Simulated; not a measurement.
# AlN (Fm-3m): converging a phonon calculation, part 2 of 3

Wanted: convergence of the phonons of AlN (Fm-3m) against cost.

DFT LDA, scalar-relativistic, plane waves, PAW; PAW set soft_1.

So far, highest frequency on the path or at a solved wavevector (cm⁻¹): step 3 (the dispersion) 896; step 4 (q mesh 2×2×2) 896. The relaxed cell has a = 4.010 Å (conventional setting).

### Step 8. Another k mesh, k-mesh 4×4×4, q mesh 2×2×2

The k mesh is changed to 4×4×4 on a small fixed q mesh, to find the coarsest that serves.

input.yaml reads:

```yaml
crystal:
  lattice:
    - [0.0, 2.0050964203, 2.0050964203]
    - [2.0050964203, 0.0, 2.0050964203]
    - [2.0050964203, 2.0050964203, 0.0]
  atoms:
    - { symbol: Al, position: [0.5, 0.5, 0.5] }
    - { symbol: "N", position: [0.0, 0.0, 0.0] }
kpoints:
  mp_grid: { grid: [4, 4, 4] }
hamiltonian:
  xc: lda
  pseudopotentials: { kind: paw, paw: { folder: soft_1 }, xc_functional: pbe }
scf:
  occupations: { method: fixed }
output:
  eigenvalues: true
phonons:
  method: dfpt
  dielectric: true
  rigid_motions: translations
  qmesh: [2, 2, 2]
  temperatures: { t_max: 1000, t_step: 50 }
  qpath:
    path:
      - [[0.0, 0.0, 0.0], [0.5, 0.0, 0.5], [0.625, 0.25, 0.625]]
      - [[0.375, 0.375, 0.75], [0.0, 0.0, 0.0], [0.5, 0.5, 0.5], [0.5, 0.25, 0.75], [0.5, 0.0, 0.5]]
    npoints: 10
```

Run with:

```sh
$ dft run input.yaml --threads 4 --pin off --max-ram 10240MiB --backend cpu --events-out ev --progress --plain --runs-dir out
```

Numbers of over 12 decimals in the logs are rounded to 6 here.

What it wrote:

```text
[...]
Crystal: 2 atoms, lattice volume = 16.123 Å³
Basis set: ecut = 420 eV, 331 PW (Γ), exchange–correlation on 40×40×40 points (8 copies of the dense FFT grid, shifted against one another)
Bands: 8, of which v1, the nominal top of the filled ones, is band 4 counted from 1 (3 counted from 0)
Symmetry: 48 space group operations
k-points: 13 of 64 (irreducible under 8 space group operations, time reversal used)
[...]
SCF iter   1: F=—  HF=-890.715839 eV  |F-HF|=—  |Δ(HF+E_count)|=         —  Δρ=1.33e-1  dr2=3.17e0  ethr=3.10e-3  ⟨swp⟩=4.0  Hψ=656  notcnv=0  defer=16
[...]
SCF iter   7: F=-889.579549 eV  HF=-889.579549 eV  |F-HF|=1.01e-11  |Δ(HF+E_count)|=  4.32e-10  Δρ=3.89e-7  dr2=1.56e-11  ethr=1.25e-12  ⟨swp⟩=6.4  Hψ=558  notcnv=0
SCF 1 converged in 7 iterations: F = -889.579549 eV  dr2 = 1.56e-11
[...]
DFPT response loops at Γ: preconditioner auto → none (the input reference at scf.mixing.eps_inf says where Resta's filter doesn't serve); β = 0.50; Broyden in place of MSR1
── the response to a field inside a basis, on 6×6×6 k-points: an SCF that follows is theirs, and a resumed run solves both again ──
Bands: 5, of which v1, the nominal top of the filled ones, is band 4 counted from 1 (3 counted from 0)
k-points: 28 of 216 (irreducible under 12 space group operations)
[...]
Eigensolver: Dense (28 Hₖ)
SCF iter   1: F=—  HF=-889.666213 eV  |F-HF|=—  |Δ(HF+E_count)|=         —  Δρ=3.91e-3  dr2=2.47e-3  ethr=1.00e-1
[...]
SCF iter   4: F=-889.665417 eV  HF=-889.665417 eV  |F-HF|=2.60e-9  |Δ(HF+E_count)|=   1.67e-6  Δρ=1.11e-5  dr2=6.92e-9  ethr=1.69e-7
SCF 1 converged in 4 iterations: F = -889.665417 eV  dr2 = 6.92e-9
[...]
WARN: field response: ε∞ stands inside a basis, on 6×6×6 points; the force constants stand on the 4×4×4 k-mesh, whose period is 9.48 times the interband length at k = (0.0000, -0.5000, -0.5000), direct gap 7.544 eV, under 14: take them and everything formed from them as unconverged, and compare with a denser kpoints.mp_grid
[...]
SCF converged after 7 iterations
Free energy (F): -889.579549 eV
[...]
Internal energy: -889.579549 eV  (E = F + TS)
E sigma→0 (E₀):  -889.579549 eV
Fermi energy:    11.336555 eV
[...]
--- Band table (eV; the first three rows and the last of 13) ---
[...]
--- Phonons (Γ-DFPT): 2 representative perturbations + reference, on 13 of 64 k-points (Σ response iterations 6) ---
  k mesh reduced under 8 symmetry operations, with k and −k counted as one. Each operation leaves every solved perturbation unchanged. A smaller set is not considered because the run solves the response to a homogeneous field
  ASR residual: 3.064e-4 → 0.000e0 eV/Å²; symmetrization residual: 1.043e-6 eV/Å²
  ASR residual per site (eV/Å²): 2.53e-5 3.06e-4
  Γ frequencies (cm⁻¹): 0.00 0.00 0.00 473.63 473.63 473.63
  ε∞ (high-frequency dielectric tensor):
        5.037647     0.000000    -0.000000
        0.000000     5.037647    -0.000000
       -0.000000    -0.000000     5.037647
  ε⁰ (static dielectric tensor: ions relaxed, cell fixed):
       17.910453     0.000000    -0.000000
        0.000000    17.910453    -0.000000
       -0.000000    -0.000000    17.910453
  ε⁰ − ε∞ (ionic part):
       12.872806     0.000000    -0.000000
        0.000000    12.872806    -0.000000
       -0.000000    -0.000000    12.872806
  softest optical mode at Γ: 473.63 cm⁻¹; the repairs (sum rule, projections) moved no ω² at Γ by more than (2.46 cm⁻¹)²
  Born effective charges Z* (e; rows j = field, columns β = displacement):
    site 0:
         2.95366    0.00000   -0.00000
         0.00000    2.95366   -0.00000
        -0.00000   -0.00000    2.95366
    site 1:
        -2.95366   -0.00000    0.00000
        -0.00000   -2.95366    0.00000
         0.00000    0.00000   -2.95366
  Z* charge neutrality: 2.618e-4 e pre-enforcement
  solved inside a basis spanned on kpoints, on 6×6×6 k-points, its susceptibility summed on 8×8×8: ε∞ is read to err by 1.3e-2, Z* by 1.1e-2 e (field_mesh: kpoints solves on kpoints); Z* is corrected for what the basis lacks
  optical modes at Γ without the LO–TO term, one row a degenerate level:
      ω (cm⁻¹)  modes    IR ((D/Å)²/amu)
        473.63      3            65.4870
  optical modes at Γ + LO–TO along q̂ = [1.0000, 0.0000, 0.0000]:
      ω (cm⁻¹)  modes    IR ((D/Å)²/amu)
        473.63      2            43.6580
        893.06      1            21.8290
  optical modes at Γ + LO–TO along q̂ = [0.0000, 1.0000, 0.0000]:
      ω (cm⁻¹)  modes    IR ((D/Å)²/amu)
        473.63      2            43.6580
        893.06      1            21.8290
  optical modes at Γ + LO–TO along q̂ = [0.0000, 0.0000, 1.0000]:
      ω (cm⁻¹)  modes    IR ((D/Å)²/amu)
        473.63      2            43.6580
        893.06      1            21.8290
--- Phonons (arbitrary-q DFPT): 3 irreducible q on the 2×2×2 mesh ---
[...]
interpolated dispersion: 63 rows × 6 modes
[...]
```

The job ended after 2.7 s (4 threads of Arm Neoverse V1, shared host; peak memory 0.31 GiB; 7.9 s of CPU time).

The run finished; it serves as a test, and its numbers are not taken as the result.

### Step 9. Another k mesh, k-mesh 6×6×6, q mesh 2×2×2

The k mesh is changed to 6×6×6 on a small fixed q mesh, to find the coarsest that serves.

input.yaml: that of step 8 with these lines changed.

```diff
@@ -9,3 +9,3 @@
 kpoints:
-  mp_grid: { grid: [4, 4, 4] }
+  mp_grid: { grid: [6, 6, 6] }
 hamiltonian:
```

What it wrote:

```text
[...]
Crystal: 2 atoms, lattice volume = 16.123 Å³
Basis set: ecut = 420 eV, 331 PW (Γ), exchange–correlation on 40×40×40 points (8 copies of the dense FFT grid, shifted against one another)
Bands: 8, of which v1, the nominal top of the filled ones, is band 4 counted from 1 (3 counted from 0)
Symmetry: 48 space group operations
k-points: 30 of 216 (irreducible under 8 space group operations, time reversal used)
[...]
SCF iter   1: F=—  HF=-890.754378 eV  |F-HF|=—  |Δ(HF+E_count)|=         —  Δρ=1.31e-1  dr2=3.09e0  ethr=3.10e-3  ⟨swp⟩=4.0  Hψ=1503  notcnv=0  defer=47
[...]
SCF iter   7: F=-889.658069 eV  HF=-889.658069 eV  |F-HF|=3.07e-12  |Δ(HF+E_count)|=  1.93e-10  Δρ=2.40e-7  dr2=5.87e-12  ethr=1.25e-12  ⟨swp⟩=6.5  Hψ=1301  notcnv=0
SCF 1 converged in 7 iterations: F = -889.658069 eV  dr2 = 5.87e-12
[...]
Bands: 5, of which v1, the nominal top of the filled ones, is band 4 counted from 1 (3 counted from 0)
k-points: 28 of 216 (irreducible under 12 space group operations)
[...]
Eigensolver: Dense (28 Hₖ)
SCF iter   1: F=—  HF=-889.665284 eV  |F-HF|=—  |Δ(HF+E_count)|=         —  Δρ=6.19e-4  dr2=2.27e-5  ethr=1.00e-1
[...]
SCF iter   4: F=-889.665280 eV  HF=-889.665280 eV  |F-HF|=6.93e-10  |Δ(HF+E_count)|=   5.35e-8  Δρ=6.90e-6  dr2=1.32e-9  ethr=7.13e-9
SCF 1 converged in 4 iterations: F = -889.665280 eV  dr2 = 1.32e-9
[...]
SCF converged after 7 iterations
Free energy (F): -889.658069 eV
[...]
Internal energy: -889.658069 eV  (E = F + TS)
E sigma→0 (E₀):  -889.658069 eV
Fermi energy:    11.287587 eV
[...]
--- Band table (eV; the first three rows and the last of 30) ---
[...]
ASR residual: 1.722e-4 → 0.000e0 eV/Å²; symmetrization residual: 3.340e-7 eV/Å²
  ASR residual per site (eV/Å²): 1.50e-5 1.72e-4
  Γ frequencies (cm⁻¹): 0.00 0.00 0.00 477.70 477.70 477.70
  ε∞ (high-frequency dielectric tensor):
        5.037878     0.000000    -0.000000
        0.000000     5.037878    -0.000000
       -0.000000    -0.000000     5.037878
  ε⁰ (static dielectric tensor: ions relaxed, cell fixed):
       17.690377     0.000000     0.000000
        0.000000    17.690377    -0.000000
        0.000000    -0.000000    17.690377
  ε⁰ − ε∞ (ionic part):
       12.652500     0.000000     0.000000
        0.000000    12.652500    -0.000000
        0.000000    -0.000000    12.652500
[...]
Born effective charges Z* (e; rows j = field, columns β = displacement):
    site 0:
         2.95340    0.00000    0.00000
         0.00000    2.95340   -0.00000
         0.00000    0.00000    2.95340
    site 1:
        -2.95340   -0.00000   -0.00000
        -0.00000   -2.95340    0.00000
        -0.00000   -0.00000   -2.95340
  Z* charge neutrality: 7.394e-4 e pre-enforcement
[...]
optical modes at Γ without the LO–TO term, one row a degenerate level:
      ω (cm⁻¹)  modes    IR ((D/Å)²/amu)
        477.70      3            65.4753
  optical modes at Γ + LO–TO along q̂ = [1.0000, 0.0000, 0.0000]:
      ω (cm⁻¹)  modes    IR ((D/Å)²/amu)
        477.70      2            43.6502
        895.15      1            21.8251
  optical modes at Γ + LO–TO along q̂ = [0.0000, 1.0000, 0.0000]:
      ω (cm⁻¹)  modes    IR ((D/Å)²/amu)
        477.70      2            43.6502
        895.15      1            21.8251
  optical modes at Γ + LO–TO along q̂ = [0.0000, 0.0000, 1.0000]:
      ω (cm⁻¹)  modes    IR ((D/Å)²/amu)
        477.70      2            43.6502
        895.15      1            21.8251
--- Phonons (arbitrary-q DFPT): 3 irreducible q on the 2×2×2 mesh ---
[...]
interpolated dispersion: 63 rows × 6 modes
[...]
```

Wall time 3.6 s (4 threads); peak memory 0.34 GiB.

The run finished; it serves as a test, and its numbers are not taken as the result.

### Step 10. Another k mesh, k-mesh 8×8×8, q mesh 2×2×2

The k mesh is changed to 8×8×8 on a small fixed q mesh, to find the coarsest that serves.

input.yaml: that of step 9 with these lines changed.

```diff
@@ -9,3 +9,3 @@
 kpoints:
-  mp_grid: { grid: [6, 6, 6] }
+  mp_grid: { grid: [8, 8, 8] }
 hamiltonian:
```

What it wrote:

```text
[...]
Crystal: 2 atoms, lattice volume = 16.123 Å³
Basis set: ecut = 420 eV, 331 PW (Γ), exchange–correlation on 40×40×40 points (8 copies of the dense FFT grid, shifted against one another)
Bands: 8, of which v1, the nominal top of the filled ones, is band 4 counted from 1 (3 counted from 0)
Symmetry: 48 space group operations
k-points: 59 of 512 (irreducible under 8 space group operations, time reversal used)
[...]
optical modes at Γ + LO–TO along q̂ = [0.0000, 1.0000, 0.0000]:
      ω (cm⁻¹)  modes    IR ((D/Å)²/amu)
        478.07      2            43.6477
        895.34      1            21.8238
  optical modes at Γ + LO–TO along q̂ = [0.0000, 0.0000, 1.0000]:
      ω (cm⁻¹)  modes    IR ((D/Å)²/amu)
        478.07      2            43.6477
        895.34      1            21.8238
--- Phonons (arbitrary-q DFPT): 3 irreducible q on the 2×2×2 mesh ---
[...]
interpolated dispersion: 63 rows × 6 modes
[...]
[key lines of the parts left out:]
SCF converged after 7 iterations
Free energy (F): -889.662909 eV
Fermi energy:    11.283031 eV
```

Elapsed: 5.9 s, on 4 threads; peak memory 0.39 GiB.

The highest optical mode at the zone centre (no LO-TO term) is 478.1 cm⁻¹, -0.0 cm⁻¹ against the base run.

### Step 11. Another k mesh, q mesh 2×2×2

The k mesh is changed to 12×12×12 on a small fixed q mesh, to find the coarsest that serves.

input.yaml: that of step 10 with these lines changed.

```diff
@@ -9,3 +9,3 @@
 kpoints:
-  mp_grid: { grid: [8, 8, 8] }
+  mp_grid: { grid: [12, 12, 12] }
 hamiltonian:
```

What it wrote:

```text
[...]
Crystal: 2 atoms, lattice volume = 16.123 Å³
Basis set: ecut = 420 eV, 331 PW (Γ), exchange–correlation on 40×40×40 points (8 copies of the dense FFT grid, shifted against one another)
Bands: 8, of which v1, the nominal top of the filled ones, is band 4 counted from 1 (3 counted from 0)
Symmetry: 48 space group operations
k-points: 163 of 1728 (irreducible under 8 space group operations, time reversal used)
[...]
optical modes at Γ + LO–TO along q̂ = [0.0000, 1.0000, 0.0000]:
      ω (cm⁻¹)  modes    IR ((D/Å)²/amu)
        478.11      2            43.6628
        895.54      1            21.8314
  optical modes at Γ + LO–TO along q̂ = [0.0000, 0.0000, 1.0000]:
      ω (cm⁻¹)  modes    IR ((D/Å)²/amu)
        478.11      2            43.6628
        895.54      1            21.8314
--- Phonons (arbitrary-q DFPT): 3 irreducible q on the 2×2×2 mesh ---
[...]
interpolated dispersion: 63 rows × 6 modes
[...]
[key lines of the parts left out:]
SCF converged after 7 iterations
Free energy (F): -889.663327 eV
Fermi energy:    11.282477 eV
```

Run time: 7.5 s. Hardware: 4 threads; peak memory 0.42 GiB; 27 s of CPU time.

The highest optical mode at the zone centre (no LO-TO term) is 478.1 cm⁻¹, +0.0 cm⁻¹ against the base run.

### Step 12. Another k mesh, k-mesh 18×18×18, q mesh 2×2×2

The k mesh is changed to 18×18×18 on a small fixed q mesh, to find the coarsest that serves.

input.yaml: that of step 11 with these lines changed.

```diff
@@ -9,3 +9,3 @@
 kpoints:
-  mp_grid: { grid: [12, 12, 12] }
+  mp_grid: { grid: [18, 18, 18] }
 hamiltonian:
```

What it wrote:

```text
[...]
Crystal: 2 atoms, lattice volume = 16.123 Å³
Basis set: ecut = 420 eV, 331 PW (Γ), exchange–correlation on 40×40×40 points (8 copies of the dense FFT grid, shifted against one another)
Bands: 8, of which v1, the nominal top of the filled ones, is band 4 counted from 1 (3 counted from 0)
Symmetry: 48 space group operations
k-points: 480 of 5832 (irreducible under 8 space group operations, time reversal used)
[...]
optical modes at Γ + LO–TO along q̂ = [0.0000, 1.0000, 0.0000]:
      ω (cm⁻¹)  modes    IR ((D/Å)²/amu)
        478.10      2            43.6629
        895.48      1            21.8315
  optical modes at Γ + LO–TO along q̂ = [0.0000, 0.0000, 1.0000]:
      ω (cm⁻¹)  modes    IR ((D/Å)²/amu)
        478.10      2            43.6629
        895.48      1            21.8315
--- Phonons (arbitrary-q DFPT): 3 irreducible q on the 2×2×2 mesh ---
[...]
interpolated dispersion: 63 rows × 6 modes
[...]
[key lines of the parts left out:]
SCF converged after 7 iterations
Free energy (F): -889.663335 eV
Fermi energy:    11.282472 eV
```

Elapsed: 20 s, on 4 threads; peak memory 0.74 GiB.

The highest optical mode at the zone centre (no LO-TO term) is 478.1 cm⁻¹, -0.0 cm⁻¹ against the base run.

### Step 13. The series together

Times are for 4 threads of Arm Neoverse V1, shared host. The series side by side:

```csv
no.,k-mesh,lowest mode on the q mesh (acoustic modes at Γ apart) (cm⁻¹),highest frequency on the path or at a solved wavevector (cm⁻¹),time,memory (GiB)
1,8×8×8,310.8,895.3,5.9 s,0.39
2,12×12×12,310.8,895.5,7.5 s,0.42
3,18×18×18,310.8,895.5,20 s,0.74
```

The phonon density of states has structure finer than the step of the table below, so its rows give means over 50 cm⁻¹, whole bins alone (the curve runs from 5 to 895 cm⁻¹). Peaks (cm⁻¹: height): 8×8×8 305.0: 0.0239, 485.0: 0.0235, 555.0: 0.0219, 725.0: 0.00872; 12×12×12 305.0: 0.0239, 485.0: 0.0235, 555.0: 0.0220, 725.0: 0.00872; 18×18×18 305.0: 0.0239, 485.0: 0.0235, 555.0: 0.0220, 725.0: 0.00872.

The runs together. Phonon density of states against wavenumber; means over each step; values in 1/cm⁻¹/cell:

```csv
wavenumber (cm⁻¹),8×8×8,12×12×12,18×18×18
50,7.4e-5,7.4e-5,7.4e-5
100,3.3e-4,3.3e-4,3.3e-4
150,8.2e-4,8.2e-4,8.2e-4
200,0.00177,0.00177,0.00177
250,0.00426,0.00426,0.00426
300,0.0156,0.0156,0.0156
350,0.0111,0.0111,0.0111
400,0.00679,0.00679,0.00679
450,0.00978,0.00973,0.00973
500,0.0198,0.0198,0.0198
550,0.0175,0.0175,0.0175
600,0.00972,0.00976,0.00976
650,0.00349,0.00350,0.00350
700,0.00668,0.00668,0.00668
750,0.00600,0.00601,0.00601
800,0.00357,0.00356,0.00356
850,0.00225,0.00225,0.00225
```

The runs together, line C_V. C_V, 8×8×8 = 12×12×12 = 18×18×18 against temperature:

```csv
temperature (K),"C_V, 8×8×8 = 12×12×12 = 18×18×18 (J/mol-atom/K)"
0,0
50,0.217
100,2.48
150,6.44
200,10.3
250,13.5
300,15.9
350,17.8
400,19.1
450,20.1
500,20.9
550,21.5
600,22.0
650,22.4
700,22.7
750,23.0
800,23.2
850,23.4
900,23.6
950,23.7
1000,23.8
```

### Step 14. Another cutoff, cutoff 170 eV, q mesh 2×2×2

The cutoff is set to 170 eV on a small fixed q mesh.

input.yaml: that of step 12 with these lines changed.

```diff
@@ -9,3 +9,3 @@
 kpoints:
-  mp_grid: { grid: [18, 18, 18] }
+  mp_grid: { grid: [12, 12, 12] }
 hamiltonian:
@@ -19,4 +19,2 @@
   method: dfpt
-  dielectric: true
-  rigid_motions: translations
   qmesh: [2, 2, 2]
@@ -28 +26,3 @@
     npoints: 10
+basis:
+  ecutwfc: 170
```

What it wrote:

```text
Warning: basis.ecutwfc = 170 eV is below the records' recommended 420 eV, and the density's cutoff is lower with it unless basis.ecutrho_ratio is high enough to keep the records' density cutoff: compare with a run at a higher cutoff
[...]
Crystal: 2 atoms, lattice volume = 16.123 Å³
Basis set: ecut = 170 eV, 65 PW (Γ), exchange–correlation on 30×30×30 points (8 copies of the dense FFT grid, shifted against one another)
Bands: 8, of which v1, the nominal top of the filled ones, is band 4 counted from 1 (3 counted from 0)
Symmetry: 48 space group operations
k-points: 72 of 1728
[...]
SCF iter   1: F=—  HF=-883.672166 eV  |F-HF|=—  |Δ(HF+E_count)|=         —  Δρ=1.20e-1  dr2=1.17e0  ethr=3.10e-3  ⟨swp⟩=4.0  Hψ=3417  notcnv=0  defer=131
[...]
SCF iter   7: F=-883.114581 eV  HF=-883.114581 eV  |F-HF|=2.05e-12  |Δ(HF+E_count)|=  5.52e-10  Δρ=1.71e-7  dr2=2.91e-12  ethr=1.00e-12  ⟨swp⟩=5.0  Hψ=3143  notcnv=0
SCF 1 converged in 7 iterations: F = -883.114581 eV  dr2 = 2.91e-12
[...]
k-points: 163 of 1728 (irreducible under 8 space group operations, time reversal used)
[...]
SCF iter   3: F=-883.114581 eV  HF=-883.114581 eV  |F-HF|=2.27e-13  |Δ(HF+E_count)|=  4.55e-13  Δρ=5.09e-8  dr2=1.19e-13  ethr=1.00e-12  ⟨swp⟩=1.0  Hψ=3260  notcnv=0
SCF 2 converged in 3 iterations: F = -883.114581 eV  dr2 = 1.19e-13
[...]
SCF converged after 7 iterations
Free energy (F): -883.114581 eV
[...]
Internal energy: -883.114581 eV  (E = F + TS)
E sigma→0 (E₀):  -883.114581 eV
Fermi energy:    12.651418 eV
[...]
--- Band table (eV; the first three rows and the last of 72) ---
[...]
ASR residual: 1.285e-4 → 0.000e0 eV/Å²; symmetrization residual: 1.180e-7 eV/Å²
  ASR residual per site (eV/Å²): 5.04e-6 1.28e-4
  Γ frequencies (cm⁻¹): 0.00 0.00 0.00 487.03 487.03 487.03
  Unit cell's response to a homogeneous field, on a k mesh of 12×12×12: 1 representative field direction (Σ response iterations 6)
  ε∞ (high-frequency dielectric tensor):
        5.687075     0.000000     0.000000
        0.000000     5.687075    -0.000000
        0.000000    -0.000000     5.687075
  ε⁰ (static dielectric tensor): not given — the deck does not say what the cell's rigid motions are, and on a molecule in a box or a wire the rigid rotations would enter the sum over the modes at Γ. For a crystal or a slab, whose only rigid motions are the translations, set phonons.rigid_motions: translations.
  Born effective charges Z* (e; rows j = field, columns β = displacement):
    site 0:
         2.87470    0.00000   -0.00000
        -0.00000    2.87470   -0.00000
         0.00000    0.00000    2.87470
    site 1:
        -2.87470   -0.00000    0.00000
         0.00000   -2.87470    0.00000
         0.00000   -0.00000   -2.87470
  Z* charge neutrality: 2.087e-6 e pre-enforcement
[...]
optical modes at Γ without the LO–TO term, one row a degenerate level:
      ω (cm⁻¹)  modes    IR ((D/Å)²/amu)
        487.03      3            62.0325
  optical modes at Γ + LO–TO along q̂ = [1.0000, 0.0000, 0.0000]:
      ω (cm⁻¹)  modes    IR ((D/Å)²/amu)
        487.03      2            41.3550
        847.46      1            20.6775
  optical modes at Γ + LO–TO along q̂ = [0.0000, 1.0000, 0.0000]:
      ω (cm⁻¹)  modes    IR ((D/Å)²/amu)
        487.03      2            41.3550
        847.46      1            20.6775
  optical modes at Γ + LO–TO along q̂ = [0.0000, 0.0000, 1.0000]:
      ω (cm⁻¹)  modes    IR ((D/Å)²/amu)
        487.03      2            41.3550
        847.46      1            20.6775
--- Phonons (arbitrary-q DFPT): 3 irreducible q on the 2×2×2 mesh ---
[...]
interpolated dispersion: 63 rows × 6 modes
[...]
```

The job ended after 4.3 s (4 threads; peak memory 0.39 GiB; 14 s of CPU time).

The run finished; it serves as a test, and its numbers are not taken as the result.

[end of part 2 of 3]

[Logs are printed without paths, hosts, clocks, repeated set-up lines and the standing remarks that a program may print on its own settings, such as how far it seeks lower states.]

[Hosts, paths, dates, database ids (printed as entryN), source tags and the programs' standing remarks are cut or masked in the printed files.]
